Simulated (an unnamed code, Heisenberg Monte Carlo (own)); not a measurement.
**From J_ij to an ordering temperature, by hand: EuSe**

The couplings of EuSe come from one DFT run. What ordering temperature do they give in mean field, and can the program's values be reproduced by hand?

Method: PBEsol with U = 6 eV on Eu f; plane-wave spin-polarised DFT, collinear, default PAW files, exchange couplings from one run's states, in the unnamed code.

In doubt: couplings from runs with rigid moments are approximate, which bears on exchange couplings and what follows from them.

**1. The structure**

The structure is cubic, space group Fm-3m (No. 225). The conventional cell has a = 6.191 Å, b = 6.191 Å, c = 6.191 Å, α = 90.00°, β = 90.00°, γ = 90.00°. Eu has 6 Se at 3.10 Å nearest. Nearest to Se lie 6 Eu at 3.10 Å. Farther neighbours and most contacts between anions are not listed.

**2. What the run gave**

input.yaml reads:

```yaml
crystal:
  lattice:
    - [0.0, 3.0955, 3.0955]
    - [3.0955, 0.0, 3.0955]
    - [3.0955, 3.0955, 0.0]
  atoms:
    - { symbol: Eu, position: [0.0, 0.0, 0.0], spin: 6.9 }
    - { symbol: Se, position: [0.5, 0.5, 0.5] }
magnetization:
  spin_polarized: true
kpoints:
  mp_grid: { grid: [8, 8, 8] }
  band_path:
    path:
      - [0.0, 0.0, 0.0]
      - [0.5, 0.0, 0.5]
      - [0.625, 0.25, 0.625]
      - [0.375, 0.375, 0.75]
      - [0.0, 0.0, 0.0]
      - [0.5, 0.5, 0.5]
      - [0.5, 0.25, 0.75]
    npoints: 11
hamiltonian:
  xc: pbesol
  hubbard: { sites: [{ species: Eu, l: f, u_eff: 6.0 }] }
scf:
  occupations: { method: fermi_dirac, width: 0.02 }
  lower_state_search: "off"
output:
  write_bands: true
  eigenstates:
    nscf_kmesh: { grid: [8, 8, 8] }
    top_band: c51
    exchange_couplings: { magnetic: [{ species: Eu }] }
checkpoint:
  read: ground.run
```

The run is started by

```
dft run input.yaml --threads 2 --pin off --max-ram 5120MiB --backend cpu --events-out ev --progress --plain --runs-dir out
```

Numbers of over 12 decimals in the logs are rounded to 6 here.

Log:

```text
[...]
k-point 0 ↑: bands = [... 13 lower, 7.7680, 7.9340, 7.9340, 7.9340, 9.1399, 9.1399, 9.1399, 10.9271, ... 3 higher]
  k-point 1 ↑: bands = [... 13 lower, 7.7791, 7.9152, 7.9152, 7.9348, 8.5949, 8.8274, 8.8274, 11.4338, ... 3 higher]
  k-point 2 ↑: bands = [... 13 lower, 7.8017, 7.8725, 7.8725, 7.9364, 8.1313, 8.3204, 8.3204, 11.7760, ... 3 higher]
  k-point 28 ↓: bands = [... 13 lower, 12.8388, 12.8388, 14.3923, 15.0719, 16.0865, 18.1363, 18.1363, 18.2904, ... 3 higher]
Occupation matrices written to <dir>
[key lines of the parts left out:]
SCF converged after 2 iterations
Magnetization: 7.0000 μB (20.0000 up, 13.0000 down)
Free energy (F): -14092.479253 eV
Fermi energy:    9.479437 eV
```

Wall time 90 s (2 threads of Arm Neoverse V2, shared host); peak memory 2.6 GiB.

This run about the ferromagnetic state, at constrained moments, gave the couplings below. The convention is E = −Σ J_ij e_i·e_j over ordered pairs of unit vectors, so every pair counts twice and J > 0 favours parallel moments. The Eu atoms that carry the moments see the same couplings, so one of them stands for all; s is +1 for neighbours whose moment is parallel in this state and −1 for opposed ones.

```
distance (Å)  neighbours z   s  J (meV)
        4.38            12  +1    0.331
        6.19             6  +1   -0.203
```

Shells beyond 6.19 Å are left out: from this cut on the running sum stays, over the next shells, within 2.5 % of the sum out to 10.7 Å, so closeness to the program's value is partly built in; the exercise shows the formula.

**3. The molecular field**

In mean field each spin sees h = 2 J₀ m along its own direction, with J₀ = Σ z s J (the 2 comes from counting each pair twice). For classical unit spins m = coth x − 1/x with x = h/k_BT, which is x/3 for small x, so order sets in at k_BT = 2 J₀/3.

| distance (Å) | z × s × J | term (meV) | running J₀ (meV) | 2 J₀/3k_B (K) |
| --- | --- | --- | --- | --- |
| 4.38 | 12 × (+1) × (0.331) | 3.97 | 3.97 | 30.7 |
| 6.19 | 6 × (+1) × (-0.203) | -1.22 | 2.75 | 21.3 |

With k_B = 0.08617 meV/K: T = 2 × 2.754 / (3 × 0.08617) = 21.3 K. The program, summing all shells, gives 21.4 K.

**4. Spin waves**

A small precession e_i ∝ exp(iq·R_i) about the ferromagnet obeys ħω(q) = (2g/μ)[J(0) − J(q)], without damping, with g = 2, μ = 6.998 the moment in Bohr magnetons that a rotation carries, and J(q) = Σ J cos(q·R). At the point X, q = (0.500, 0.000, 0.500) in fractions of the reciprocal vectors:

| distance (Å) | z | Σ cos(q·R) | (z − Σ cos) × J (meV) |
| --- | --- | --- | --- |
| 4.38 | 12 | -4.00 | 5.30 |
| 6.19 | 6 | 6.00 | 0 |

The sum is 5.30 meV, so ħω = 4 × 5.296 / 6.998 = 3.03 meV. The program's branch has 3.03 meV there.

**5. A check against total energies**

The energy of a collinear order is −Σ z s J a spin, with the signs s of that order. Summed by program over every pair out to 10.7 Å, against the free energies of self-consistent runs at a smearing of 0.02 eV (meV a magnetic atom, above «ferro +»; q in fractions of the reciprocal vectors of the smallest cell):

| typed order | from the couplings | self-consistent | largest moment (μB) |
| --- | --- | --- | --- |
| antiferro q=(0,0,1/2) +− | 1.54 | 1.05 | 6.90 |
| antiferro q=(0,1/2,1/2) +− | 5.31 | 5.06 | 6.89 |

**6. Summary of results**

```
J₀ from the table                       : 2.75 meV
mean-field temperature by hand          : 21.3 K
mean-field temperature of the program   : 21.4 K
magnon at X, by hand and by the program : 3.03 and 3.03 meV
```

**Reading.** The table gives J₀ = 2.75 meV and a mean-field temperature of 21.3 K, 0.25 % from the program's value. Summed by distance, the neighbours at 4.38 Å support the order most, with 3.97 meV. The negative terms, 1 of 2, work against the order and lower J₀ by 1.22 meV together. The couplings miss the energies of the other orders by up to 47 %; leaving out the last 1 Å of pairs moves the sums by up to 0.0301 meV. Fluctuations lower the estimate: 11.6 K by Tyablikov, 13.3 K by Monte Carlo (own code), smoothed heat-capacity peak and 14.9 K by its susceptibility peak, against 21.4 K in mean field.

Caveats: In sibling runs with other settings (the kind of rotation and doping; 3 of 7 at rigid moments) the mean-field temperature, where this order stays the lowest by its couplings, runs from 16.5 to 114 K; it is not, or not firmly, in 3 (+0.1 electrons a cell, -0.5 electrons a cell and +0.5 electrons a cell). This exercise is set only for crystals whose listed pairs give the program's mean-field value within 4 %, so that agreement is no test of the method. Temperatures are for classical spins of fixed length. Couplings of f moments are uncertain: rigid ones can be several times the constrained ones, and both can miss. Leaving out the upper third of the empty bands moves the rigid couplings of this run by 20 % of the largest, so the sums are far from converged. The cell is a database entry; whether it is the phase that this substance takes at low temperature was not checked, so the results belong to this structure alone. Left out of this account: 2 Monte Carlo runs that failed a check (kept pairs that miss the full mean field or do not join the spins in all directions, a cold end out of equilibrium, or a doubtful anisotropy). The program's own search for lower states was off in the run that this rests on. The 4f shell is half filled, so it carries no orbital moment to first order.

[Logs and program files are shortened in this print: banners, set-up blocks, solver, clock and traceback lines can be left out without a mark of their own.]

[Logs are printed without paths, hosts, clocks, repeated set-up lines and the standing remarks that a program may print on its own settings, such as how far it seeks lower states.]

[Hosts, paths, dates, database ids (printed as entryN), source tags and the programs' standing remarks are cut or masked in the printed files.]

[Where a cell is said to come from a database of computed structures, the database is the Materials Project.]
